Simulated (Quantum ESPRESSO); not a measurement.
**KF (Fm-3m): a volume series of phonon spectra**

Wanted: mode Grüneisen parameters of KF and a free-energy fit over volumes.

Measurements to reproduce:
- volume expansion coefficient 104.4 1e-6/K and heat capacity C_P per formula unit 49 J/mol/K near room temperature (given in “High-Throughput Prediction of Finite-Temperature Properties using the Quasi-Harmonic Approximation”, 2016, arXiv:1603.06924)
- volume expansion coefficient 95.1 1e-6/K near room temperature (given in “Descriptors for thermal expansion in solids”, 2017, arXiv:1701.03966)

Method: DFT LDA, scalar-relativistic, plane waves, GBRV ultrasoft pseudopotentials, in Quantum ESPRESSO 7.5.

**1. The starting structure**

Symmetry: Fm-3m, No. 225, cubic system. The conventional cell has a = 5.344 Å, b = 5.344 Å, c = 5.344 Å, α = 90.00°, β = 90.00°, γ = 90.00°. K has 6 F at 2.67 Å nearest. Nearest to F lie 6 K at 2.67 Å. Farther neighbours and most contacts between anions are not listed.

Coordinates:

```cif
data_structure
_symmetry_space_group_name_H-M 'P 1'
_symmetry_Int_Tables_number 1
_cell_length_a 3.7786
_cell_length_b 3.7786
_cell_length_c 3.7786
_cell_angle_alpha 60.000
_cell_angle_beta 60.000
_cell_angle_gamma 60.000
_cell_volume 38.15
loop_
_atom_site_label
_atom_site_type_symbol
_atom_site_fract_x
_atom_site_fract_y
_atom_site_fract_z
_atom_site_occupancy
K1 K 0.00000 0.00000 0.00000 1
F2 F 0.50000 0.50000 0.50000 1
```

**2. A first coarse run**

A cheap single point shows whether the cell is a metal or an insulator and how far it is from rest; that sets the k-mesh and the occupations of what follows.

File probe.in:

```
 &control
    calculation='scf',
    prefix='x',
    outdir='./tmp',
    pseudo_dir='./pseudo',
    tprnfor=.true.,
    tstress=.true.,
    verbosity='high',
 /
 &system
    ibrav=0,
    nat=2,
    ntyp=2,
    ecutwfc=45.0,
    ecutrho=270.0,
    occupations='smearing',
    smearing='gaussian',
    degauss=0.01,
 /
 &electrons
    conv_thr=1.0d-07,
    mixing_beta=0.7,
    electron_maxstep=100,
 /
ATOMIC_SPECIES
 K      39.0983  K.upf
 F      18.9984  F.upf
CELL_PARAMETERS angstrom
     0.000000000    2.671850000    2.671850000
     2.671850000    0.000000000    2.671850000
     2.671850000    2.671850000    0.000000000
ATOMIC_POSITIONS crystal
 K      0.000000000   0.000000000   0.000000000
 F      0.500000000   0.500000000   0.500000000
K_POINTS automatic
 6 6 6 0 0 0
```

Launch:

```
$ OMP_NUM_THREADS=1 mpirun -n 4 pw.x -nk 4 -in probe.in > probe.out
```

What it wrote:

```text
Program PWSCF v.7.5

     This program is part of the open-source Quantum ESPRESSO suite
     for quantum simulation of materials; please cite
         "P. Giannozzi et al., J. Phys.:Condens. Matter 21 395502 (2009);
         "P. Giannozzi et al., J. Phys.:Condens. Matter 29 465901 (2017);
         "P. Giannozzi et al., J. Chem. Phys. 152 154105 (2020);
     in publications or presentations arising from this work. More details at

     Message from routine setup:
     using ibrav=0 with symmetry is DISCOURAGED, use correct ibrav instead

     G-vector sticks info
     --------------------
     sticks:   dense  smooth     PW     G-vecs:    dense   smooth      PW
     Sum         955     637    199                19339    10489    1837

     Using Slab Decomposition

     bravais-lattice index     =            0
     lattice parameter (alat)  =       7.1405  a.u.
     unit-cell volume          =     257.4322 (a.u.)^3
     number of atoms/cell      =            2
     number of atomic types    =            2
     number of electrons       =        16.00
     number of Kohn-Sham states=           12
     kinetic-energy cutoff     =      45.0000  Ry
     charge density cutoff     =     270.0000  Ry
     scf convergence threshold =      1.0E-07
     mixing beta               =       0.7000
     number of iterations used =            8  plain     mixing
     Exchange-correlation=  SLA  PZ   NOGX NOGC
                           (   1   1   0   0   0   0   0)

     celldm(1)=   7.140456  celldm(2)=   0.000000  celldm(3)=   0.000000
     celldm(4)=   0.000000  celldm(5)=   0.000000  celldm(6)=   0.000000

     crystal axes: (cart. coord. in units of alat)
               a(1) = (   0.000000   0.707107   0.707107 )
               a(2) = (   0.707107   0.000000   0.707107 )
               a(3) = (   0.707107   0.707107   0.000000 )

     reciprocal axes: (cart. coord. in units 2 pi/alat)
               b(1) = ( -0.707107  0.707107  0.707107 )
               b(2) = (  0.707107 -0.707107  0.707107 )
               b(3) = (  0.707107  0.707107 -0.707107 )

     PseudoPot. # 1 for K  read from file:
     ./pseudo/K.upf
     Pseudo is Ultrasoft + core correction, Zval =  9.0
     Using radial grid of  841 points,  6 beta functions with:
                l(1) =   0
                l(2) =   0
                l(3) =   1
                l(4) =   1
                l(5) =   2
                l(6) =   2
     Q(r) pseudized with  6 coefficients,  rinner =    1.500   1.500   1.500
                                                       1.500   1.500

     PseudoPot. # 2 for F  read from file:
     ./pseudo/F.upf
     Pseudo is Ultrasoft, Zval =  7.0
     Using radial grid of  799 points,  4 beta functions with:
                l(1) =   0
                l(2) =   0
                l(3) =   1
                l(4) =   1
     Q(r) pseudized with  8 coefficients,  rinner =    0.950   0.950   0.950

     atomic species   valence    mass     pseudopotential
     K                 9.00    39.09830     K ( 1.00)
     F                 7.00    18.99840     F ( 1.00)

     48 Sym. Ops., with inversion, found

                                    s                        frac. trans.

      isym =  1     identity

 cryst.   s( 1) = (     1          0          0      )
                  (     0          1          0      )
                  (     0          0          1      )

 cart.    s( 1) = (  1.0000000 -0.0000000  0.0000000 )
                  ( -0.0000000  1.0000000  0.0000000 )
                  ( -0.0000000  0.0000000  1.0000000 )

      isym =  2     180 deg rotation - cart. axis [0,0,1]

 cryst.   s( 2) = (     0          1         -1      )
                  (     1          0         -1      )
                  (     0          0         -1      )

 cart.    s( 2) = ( -1.0000000  0.0000000  0.0000000 )
                  (  0.0000000 -1.0000000  0.0000000 )
                  (  0.0000000 -0.0000000  1.0000000 )

      isym =  3     180 deg rotation - cart. axis [0,1,0]

 cryst.   s( 3) = (     0         -1          1      )
                  (     0         -1          0      )
                  (     1         -1          0      )

 cart.    s( 3) = ( -1.0000000 -0.0000000 -0.0000000 )
                  (  0.0000000  1.0000000 -0.0000000 )
                  (  0.0000000  0.0000000 -1.0000000 )

      isym =  4     180 deg rotation - cart. axis [1,0,0]

 cryst.   s( 4) = (    -1          0          0      )
                  (    -1          0          1      )
                  (    -1          1          0      )

 cart.    s( 4) = (  1.0000000  0.0000000 -0.0000000 )
                  ( -0.0000000 -1.0000000 -0.0000000 )
                  ( -0.0000000 -0.0000000 -1.0000000 )

      isym =  5     180 deg rotation - cart. axis [1,1,0]

 cryst.   s( 5) = (    -1          0          1      )
[...]
cart.    s( 5) = ( -0.0000000  1.0000000 -0.0000000 )
[...]
isym =  6     180 deg rotation - cart. axis [1,-1,0]

 cryst.   s( 6) = (     0         -1          0      )
[...]
cart.    s( 6) = (  0.0000000 -1.0000000 -0.0000000 )
[...]
isym =  7      90 deg rotation - cart. axis [0,0,-1]

 cryst.   s( 7) = (     0          1          0      )
[...]
cart.    s( 7) = (  0.0000000  1.0000000  0.0000000 )
[...]
isym =  8      90 deg rotation - cart. axis [0,0,1]

 cryst.   s( 8) = (     1          0         -1      )
[...]
cart.    s( 8) = ( -0.0000000 -1.0000000  0.0000000 )
[...]
isym =  9     180 deg rotation - cart. axis [1,0,1]

 cryst.   s( 9) = (    -1          1          0      )
[...]
cart.    s( 9) = (  0.0000000  0.0000000  1.0000000 )
[...]
isym = 10     180 deg rotation - cart. axis [-1,0,1]

 cryst.   s(10) = (     0          0         -1      )
[...]
cart.    s(10) = ( -0.0000000  0.0000000 -1.0000000 )
[...]
isym = 11      90 deg rotation - cart. axis [0,1,0]

 cryst.   s(11) = (     0          0          1      )
[...]
cart.    s(11) = ( -0.0000000 -0.0000000  1.0000000 )
[...]
isym = 12      90 deg rotation - cart. axis [0,-1,0]

 cryst.   s(12) = (     1         -1          0      )
[...]
cart.    s(12) = (  0.0000000 -0.0000000 -1.0000000 )
[...]
isym = 13     180 deg rotation - cart. axis [0,1,1]

[...]
9.8501  11.2661  13.0210  13.0210

     occupation numbers
     1.0000   1.0000   1.0000   1.0000   1.0000   1.0000   1.0000   1.0000
     0.0000   0.0000   0.0000   0.0000

          k = 0.2357 0.0000-0.0000 (  1319 PWs)   bands (ev):

   -24.5778 -17.2062  -8.0977  -8.0977  -8.0896   0.6735   1.0271   1.0271
     7.7839  10.6540  12.3025  12.3028

     occupation numbers
     1.0000   1.0000   1.0000   1.0000   1.0000   1.0000   1.0000   1.0000
     0.0000   0.0000   0.0000   0.0000

          k = 0.3536 0.1179-0.1179 (  1315 PWs)   bands (ev):

   -24.5360 -17.2331  -8.2495  -8.1362  -8.1292   0.4982   0.8790   0.9282
     9.0413  10.2421  12.8286  13.0253

     occupation numbers
     1.0000   1.0000   1.0000   1.0000   1.0000   1.0000   1.0000   1.0000
     0.0000   0.0000   0.0000   0.0000

          k =-0.2357-0.4714 0.4714 (  1310 PWs)   bands (ev):

   -24.5017 -17.2589  -8.3630  -8.1844  -8.1280   0.4036   0.7416   0.7707
     9.9929  10.8221  12.7960  13.3767

     occupation numbers
     1.0000   1.0000   1.0000   1.0000   1.0000   1.0000   1.0000   1.0000
     0.0000   0.0000   0.0000   0.0000

          k =-0.1179-0.3536 0.3536 (  1315 PWs)   bands (ev):

   -24.5097 -17.2575  -8.3230  -8.2036  -8.0811   0.3680   0.7093   0.8524
     9.8467  10.7785  12.7342  13.1698

     occupation numbers
     1.0000   1.0000   1.0000   1.0000   1.0000   1.0000   1.0000   1.0000
     0.0000   0.0000   0.0000   0.0000

          k = 0.0000-0.2357 0.2357 (  1327 PWs)   bands (ev):

[...]
occupation numbers
[...]
k = 0.4714 0.0000-0.0000 (  1299 PWs)   bands (ev):

[...]
occupation numbers
[...]
k =-0.1179-0.5893 0.5893 (  1314 PWs)   bands (ev):

[...]
occupation numbers
[...]
k =-0.0000-0.4714 0.4714 (  1316 PWs)   bands (ev):

[...]
occupation numbers
[...]
k =-0.7071 0.0000 0.0000 (  1298 PWs)   bands (ev):

   -24.4847 -17.2003  -8.6481  -8.2691  -8.2691   0.8455   1.0023   1.0023
     8.9793  11.1839  12.4425  14.5797

     occupation numbers
     1.0000   1.0000   1.0000   1.0000   1.0000   1.0000   1.0000   1.0000
     0.0000   0.0000   0.0000   0.0000

          k =-0.2357-0.4714 0.7071 (  1314 PWs)   bands (ev):

   -24.5041 -17.2380  -8.3591  -8.2994  -8.1270   0.5337   0.7742   0.9424
    10.0687  10.1200  12.6233  13.8811

     occupation numbers
     1.0000   1.0000   1.0000   1.0000   1.0000   1.0000   1.0000   1.0000
     0.0000   0.0000   0.0000   0.0000

          k =-0.1179-0.3536 0.5893 (  1302 PWs)   bands (ev):

   -24.4881 -17.2402  -8.4217  -8.3700  -8.1276   0.5536   0.8199   0.8418
    10.3432  10.6644  12.3604  14.1430

     occupation numbers
     1.0000   1.0000   1.0000   1.0000   1.0000   1.0000   1.0000   1.0000
     0.0000   0.0000   0.0000   0.0000

          k =-0.7071 0.2357 0.0000 (  1312 PWs)   bands (ev):

   -24.4824 -17.2206  -8.5555  -8.3661  -8.1673   0.7222   0.8618   0.9371
     9.7282  11.3738  11.8473  14.4400

     occupation numbers
     1.0000   1.0000   1.0000   1.0000   1.0000   1.0000   1.0000   1.0000
     0.0000   0.0000   0.0000   0.0000

     the Fermi energy is     5.4622 ev

!    total energy              =    -105.76696228 Ry
     estimated scf accuracy    <          8.1E-09 Ry
     smearing contrib. (-TS)   =      -0.00000000 Ry
     internal energy E=F+TS    =    -105.76696228 Ry

     The total energy is F=E-TS. E is the sum of the following terms:
     one-electron contribution =     -43.93311767 Ry
     hartree contribution      =      28.92039962 Ry
     xc contribution           =     -18.13303120 Ry
     ewald contribution        =     -72.62121304 Ry

     convergence has been achieved in   7 iterations

     Forces acting on atoms (cartesian axes, Ry/au):

     atom    1 type  1   force =     0.00000000   -0.00000000   -0.00000000
     atom    2 type  2   force =     0.00000000    0.00000000    0.00000000
     The non-local contrib.  to forces
     atom    1 type  1   force =     0.00000000    0.00000000    0.00000000
     atom    2 type  2   force =     0.00000000    0.00000000    0.00000000
     The ionic contribution  to forces
     atom    1 type  1   force =     0.00000000    0.00000000    0.00000000
     atom    2 type  2   force =     0.00000000   -0.00000000    0.00000000
     The local contribution  to forces
     atom    1 type  1   force =     0.00000000    0.00000000    0.00000000
     atom    2 type  2   force =    -0.00000000   -0.00000000   -0.00000000
     The core correction contribution to forces
     atom    1 type  1   force =     0.00000000    0.00000000    0.00000000
     atom    2 type  2   force =     0.00000000    0.00000000    0.00000000
     The Hubbard contrib.    to forces
     atom    1 type  1   force =     0.00000000    0.00000000    0.00000000
     atom    2 type  2   force =     0.00000000    0.00000000    0.00000000
     The SCF correction term to forces
     atom    1 type  1   force =     0.00000000    0.00000000    0.00000000
     atom    2 type  2   force =    -0.00000000    0.00000000    0.00000000

     Total force =     0.000000     Total SCF correction =     0.000000

     Computing stress (Cartesian axis) and pressure

          total   stress  (Ry/bohr**3)                   (kbar)     P=      -37.72
  -0.00025639  -0.00000000  -0.00000000          -37.72       -0.00       -0.00
  -0.00000000  -0.00025639  -0.00000000           -0.00      -37.72       -0.00
  -0.00000000  -0.00000000  -0.00025639           -0.00       -0.00      -37.72

     kinetic stress (kbar)  13712.70      0.00      0.00
                                0.00  13712.70     -0.00
                                0.00      0.00  13712.70

     local   stress (kbar)  -6585.12     -0.00     -0.00
                               -0.00  -6585.12     -0.00
                               -0.00     -0.00  -6585.12

     nonloc. stress (kbar)   4375.64      0.00     -0.00
                               -0.00   4375.64     -0.00
                                0.00     -0.00   4375.64

     hartree stress (kbar)   5508.68      0.00      0.00
                                0.00   5508.68      0.00
                                0.00      0.00   5508.68

     exc-cor stress (kbar)  -2978.51      0.00      0.00
                                0.00  -2978.51      0.00
                                0.00      0.00  -2978.51

     corecor stress (kbar)   -238.41      0.00     -0.00
                                0.00   -238.41      0.00
                               -0.00      0.00   -238.41

     ewald   stress (kbar) -13832.70     -0.00      0.00
                               -0.00 -13832.70      0.00
                                0.00      0.00 -13832.70

     hubbard stress (kbar)      0.00      0.00      0.00
                                0.00      0.00      0.00
                                0.00      0.00      0.00

     DFT-D   stress (kbar)      0.00      0.00      0.00
[...]
XDM     stress (kbar)      0.00      0.00      0.00
[...]
dft-nl  stress (kbar)      0.00      0.00      0.00
                                0.00      0.00      0.00
                                0.00      0.00      0.00

     TS-vdW  stress (kbar)      0.00      0.00      0.00
                                0.00      0.00      0.00
                                0.00      0.00      0.00

     MDB     stress (kbar)      0.00      0.00      0.00
                                0.00      0.00      0.00
                                0.00      0.00      0.00

     3D-RISM stress (kbar)      0.00      0.00      0.00
                                0.00      0.00      0.00
                                0.00      0.00      0.00

     Writing all to output data dir ./tmp/x.save/ :
     XML data file, charge density, pseudopotentials, collected wavefunctions

   JOB DONE.
```

Wall time 2.3 s (4 MPI ranks of Intel Xeon 6975P-C (Granite Rapids), shared host); 8.2 s of CPU time.

This step gave:

| Property | Result |
| --- | --- |
| volume per atom | 19.07 Å³ |
| pressure | -3.772 GPa |
| gap on the k-mesh | 5.793 eV |

The start is under -3.8 GPa at this level and looks like an insulator or semiconductor on this mesh.

(Continued in part 2 of 8.)

[Logs are printed without paths, hosts, clocks, repeated set-up lines and the standing remarks that a program may print on its own settings, such as how far it seeks lower states.]

[Hosts, paths, dates, database ids (printed as entryN), source tags and the programs' standing remarks are cut or masked in the printed files.]

[A step with changed settings may run another functional than the one named; its input shows which.]

[Of the runs on displaced cells, only some may be shown.]
